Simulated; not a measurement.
# InSb (F-43m): phonons and vibrational spectra, part 2 of 2

How does InSb (F-43m) vibrate, and is this structure a minimum?

DFT PBEsol, scalar-relativistic, plane waves, PAW.

So far: The structure; Relaxation. The relaxed cell has a = 6.520 Å (conventional setting).

### Step 3. Relaxing to small forces for the phonons

Phonons need a cell at rest on their own settings, so the relaxation is repeated with tight tolerances on forces and stress on the k mesh and occupations of the first response run.

input.yaml

```yaml
crystal:
  lattice:
    - [0.0, 3.2598960557, 3.2598960557]
    - [3.2598960557, 0.0, 3.2598960557]
    - [3.2598960557, 3.2598960557, 0.0]
  atoms:
    - { symbol: In, position: [0.0, 0.0, 0.0] }
    - { symbol: Sb, position: [0.25, 0.25, 0.25] }
kpoints:
  mp_grid: { grid: [14, 14, 14] }
hamiltonian:
  xc: pbesol
scf:
  occupations: { method: methfessel_paxton, width: 0.2 }
output:
  forces: true
  stress: true
  eigenvalues: true
relax:
  adjacent_minimum: "off"
  f_tol: 0.001
  max_steps: 60
  cell: { stress_tol: 0.01 }
```

Started as:

```bash
dft run input.yaml --threads 4 --pin off --max-ram 14336MiB --backend cpu --events-out ev --progress --plain --runs-dir out
```

Numbers of over 12 decimals in the logs are rounded to 6 here.

Output:

```text
[...]
Crystal: 2 atoms, lattice volume = 69.285 Å³
Basis set: ecut = 420 eV, 1363 PW (Γ), exchange–correlation on 64×64×64 points (8 copies of the dense FFT grid, shifted against one another)
Bands: 18, of which v1, the nominal top of the filled ones, is band 14 counted from 1 (13 counted from 0)
Symmetry: 24 space group operations
[...]
k-point 103: bands = [... 10 lower, -1.6906, 1.2519, 4.2242, 4.3484, 10.2088, 10.4173, 11.7026, 12.1320]
--- Relaxed structure (3 steps of the walk, 3 accepted, 1 SCFs on fresh bases) ---
[...]
cell:  # Å, volume = 69.2521 Å³
    - [0, 3.259375, 3.259375]
    - [3.259375, 0, 3.259375]
    - [3.259375, 3.259375, 0]
  atoms:
    - { symbol: In, position: [0, 0, 0] }
    - { symbol: Sb, position: [0.250000, 0.250000, 0.250000] }
[key lines of the parts left out:]
SCF converged after 5 iterations
Free energy (F): -11933.649966 eV
Fermi energy:    7.052001 eV
P = ⅓ Tr σ = 0.0000 GPa (0.000 kbar)
```

Wall time 17 s (4 threads of Arm Neoverse V1, shared host); peak memory 0.5 GiB; 61 s of CPU time.

Little changed from the start: no atom moved by 0.005 Å and no cell edge by 0.1 %.

This step gave:

| Item | Value |
| --- | --- |
| pressure | 4.09e-5 GPa |
| volume per atom | 34.63 Å³ |

The forces vanish by symmetry and the pressure is 0.000 GPa, within the tolerances set. The cell now holds 34.63 Å³/atom.

### Step 4. Modes at Γ

The zone centre is the only wavevector solved here; it holds the modes that light can see, as far as symmetry allows. No field response is asked, since the mesh shows no gap.

input.yaml, the sections that differ from step 3:

```yaml
crystal:
  lattice:
    - [0.0, 3.2593749519, 3.2593749519]
    - [3.2593749519, 0.0, 3.2593749519]
    - [3.2593749519, 3.2593749519, 0.0]
  atoms:
    - { symbol: In, position: [0.0, 0.0, 0.0] }
    - { symbol: Sb, position: [0.25, 0.25, 0.25] }
output:
  eigenvalues: true
phonons:
  method: dfpt
# kpoints, hamiltonian, scf: as in step 3
# relax: removed
```

Output:

```text
zone centre: on kpoints.mp_grid the ground state, and the responses unless they are solved on pairs of k-points, stand on 244 of the mesh's 2744 k-points, reduced under 8 symmetry operations, with k and −k counted as one. Each operation leaves every solved displacement unchanged or reverses it
[...]
Crystal: 2 atoms, lattice volume = 69.252 Å³
Basis set: ecut = 420 eV, 1363 PW (Γ), exchange–correlation on 64×64×64 points (8 copies of the dense FFT grid, shifted against one another)
Bands: 18, of which v1, the nominal top of the filled ones, is band 14 counted from 1 (13 counted from 0)
Symmetry: 24 space group operations
k-points: 244 of 2744 (irreducible under 8 space group operations, time reversal used)
[...]
SCF iter   1: F=—  HF=-11933.655697 eV  |F-HF|=—  |Δ(HF+E_count)|=         —  Δρ=3.42e-3  dr2=1.30e-2  ethr=1.77e-3  ⟨swp⟩=5.4  Hψ=21825  notcnv=0
[...]
SCF iter   9: F=-11933.649966 eV  HF=-11933.649966 eV  |F-HF|=3.64e-12  |Δ(HF+E_count)|=  2.27e-10  S|Δr|=    0.00e0  Δρ=1.23e-7  dr2=5.43e-12  ethr=1.00e-12  ⟨swp⟩=5.0  Hψ=22726  notcnv=0
SCF 1 converged in 9 iterations: F = -11933.649966 eV  dr2 = 5.43e-12
[...]
DFPT response loops at Γ: preconditioner auto → Kerker (q_TF=auto, 2.346 Å⁻¹) (partly filled bands, converged f_vac=0.100); β = 1.00, the filter's whole step (`scf.mixing.beta` (0.50) is not read by the response loops under this deck's `scf.mixing.preconditioner`; to damp them name `kerker` or `kerker_dos`, under which they read `scf.mixing.beta`, and type it under 1.00, their step now; both keys bind the ground state too); Broyden in place of MSR1
SCF converged after 9 iterations
[...]
Free energy (F): -11933.649966 eV
[...]
Internal energy: -11933.650439 eV  (E = F + TS)
E sigma→0 (E₀):  -11933.650085 eV
Entropy (-TS):   0.000472 eV (0.236 meV/atom)
Fermi energy:    7.052000 eV
[...]
--- Band table (eV; the first three rows and the last of 244) ---
  k-point 0: bands = [... 10 lower, -3.6320, 6.6314, 7.0045, 7.0045, 7.0045, 9.9519, 9.9519, 9.9519]
  k-point 1: bands = [... 10 lower, -3.5865, 5.8505, 6.9317, 6.9317, 7.5664, 10.0268, 10.0541, 10.0541]
  k-point 2: bands = [... 10 lower, -3.4523, 4.8470, 6.7506, 6.7506, 7.8737, 10.3031, 10.3031, 10.4193]
  k-point 243: bands = [... 10 lower, -1.6906, 1.2519, 4.2242, 4.3484, 10.2088, 10.4173, 11.7026, 12.1320]
--- Phonons (Γ-DFPT): 2 representative perturbations + reference, on 244 of 2744 k-points (Σ response iterations 6) ---
  k mesh reduced under 8 symmetry operations, with k and −k counted as one. Each operation leaves every solved displacement unchanged or reverses it
  ASR residual: 7.518e-5 → 0.000e0 eV/Å²; symmetrization residual: 3.495e-5 eV/Å²
  ASR residual per site (eV/Å²): 7.37e-5 7.52e-5
  Γ frequencies (cm⁻¹): 0.00 0.00 0.00 172.74 172.74 172.74
  non-analytic LO–TO correction: not included (Born effective charges unavailable; polar crystals: no LO–TO splitting at Γ)
```

It took 32 s on 4 threads; peak memory 1.2 GiB; 2 min of CPU time.

Reading the cycles: dr2 is the Hartree energy of the density residual (eV), the measure of convergence; HF is the Harris–Foulkes estimate of the energy, which meets the free energy F at convergence.

Numbers from this step:

```yaml
sum_rule_residual_before_enforcement: 7.52e-5 eV/Å²
point_group: -43m
highest_optical_mode_at_the_zone_centre_no_lo_to_term: 172.7 cm⁻¹
lowest_optical_zone_centre_mode: 172.7 cm⁻¹
```

Patterns of degenerate modes are one choice out of their space. Modes at Γ, with each element's share of the kinetic energy:

```
mode  frequency (cm⁻¹)  symmetry  In %  Sb %
   1               0.0  acoustic    49    51
   2               0.0  acoustic    49    51
   3               0.0  acoustic    49    51
   4             172.7        T2    51    49
   5             172.7        T2    51    49
   6             172.7        T2    51    49
```

Displacements in mode 4 (172.7 cm⁻¹), the largest set to 1:
```
In1  0.00  1.00  0.00
Sb2  0.00 -0.94  0.00
```

Before it was imposed, the acoustic sum rule was missed by 7.5e-5 eV/Å². Small misses are needed for a sound result but don't prove that mesh and cutoff are converged. The lowest optical mode is real, 173 cm⁻¹.

### Step 5. Results

* space group after relaxation (within 0.01 Å): F-43m
* volume per atom: 34.6 Å³
* electronic character: no gap on this mesh
* highest optical mode at the zone centre (no LO-TO term): 173 cm⁻¹
* lowest optical zone-centre mode: 173 cm⁻¹
* imaginary modes at Γ (the only wavevector solved): none

**Reading.** The structure is stable against zone-centre distortions, since no mode there is imaginary; other wavevectors were not solved, so zone-boundary instabilities are untested. The optical modes at Γ form one degenerate level at 173 cm⁻¹. No dispersion was computed. Where the functional closes the gap at Γ, the partly filled states at that one point of a Γ-centred mesh soften the zone-centre modes by up to a few per cent. With no gap, or one that is small against the smearing, the frequencies hang on the k mesh and the smearing, most of all near Kohn anomalies. A semilocal functional can close a gap that the real compound would have, so the metallic treatment may be an artefact of the level. Spin-orbit coupling is left out, which can matter for the heavy elements here. These are harmonic frequencies at zero temperature: anharmonic shifts, linewidths and thermal expansion are left out.

[Logs are printed without paths, hosts, clocks, repeated set-up lines and the standing remarks that a program may print on its own settings, such as how far it seeks lower states.]

[Hosts, paths, dates, database ids (printed as entryN), source tags and the programs' standing remarks are cut or masked in the printed files.]
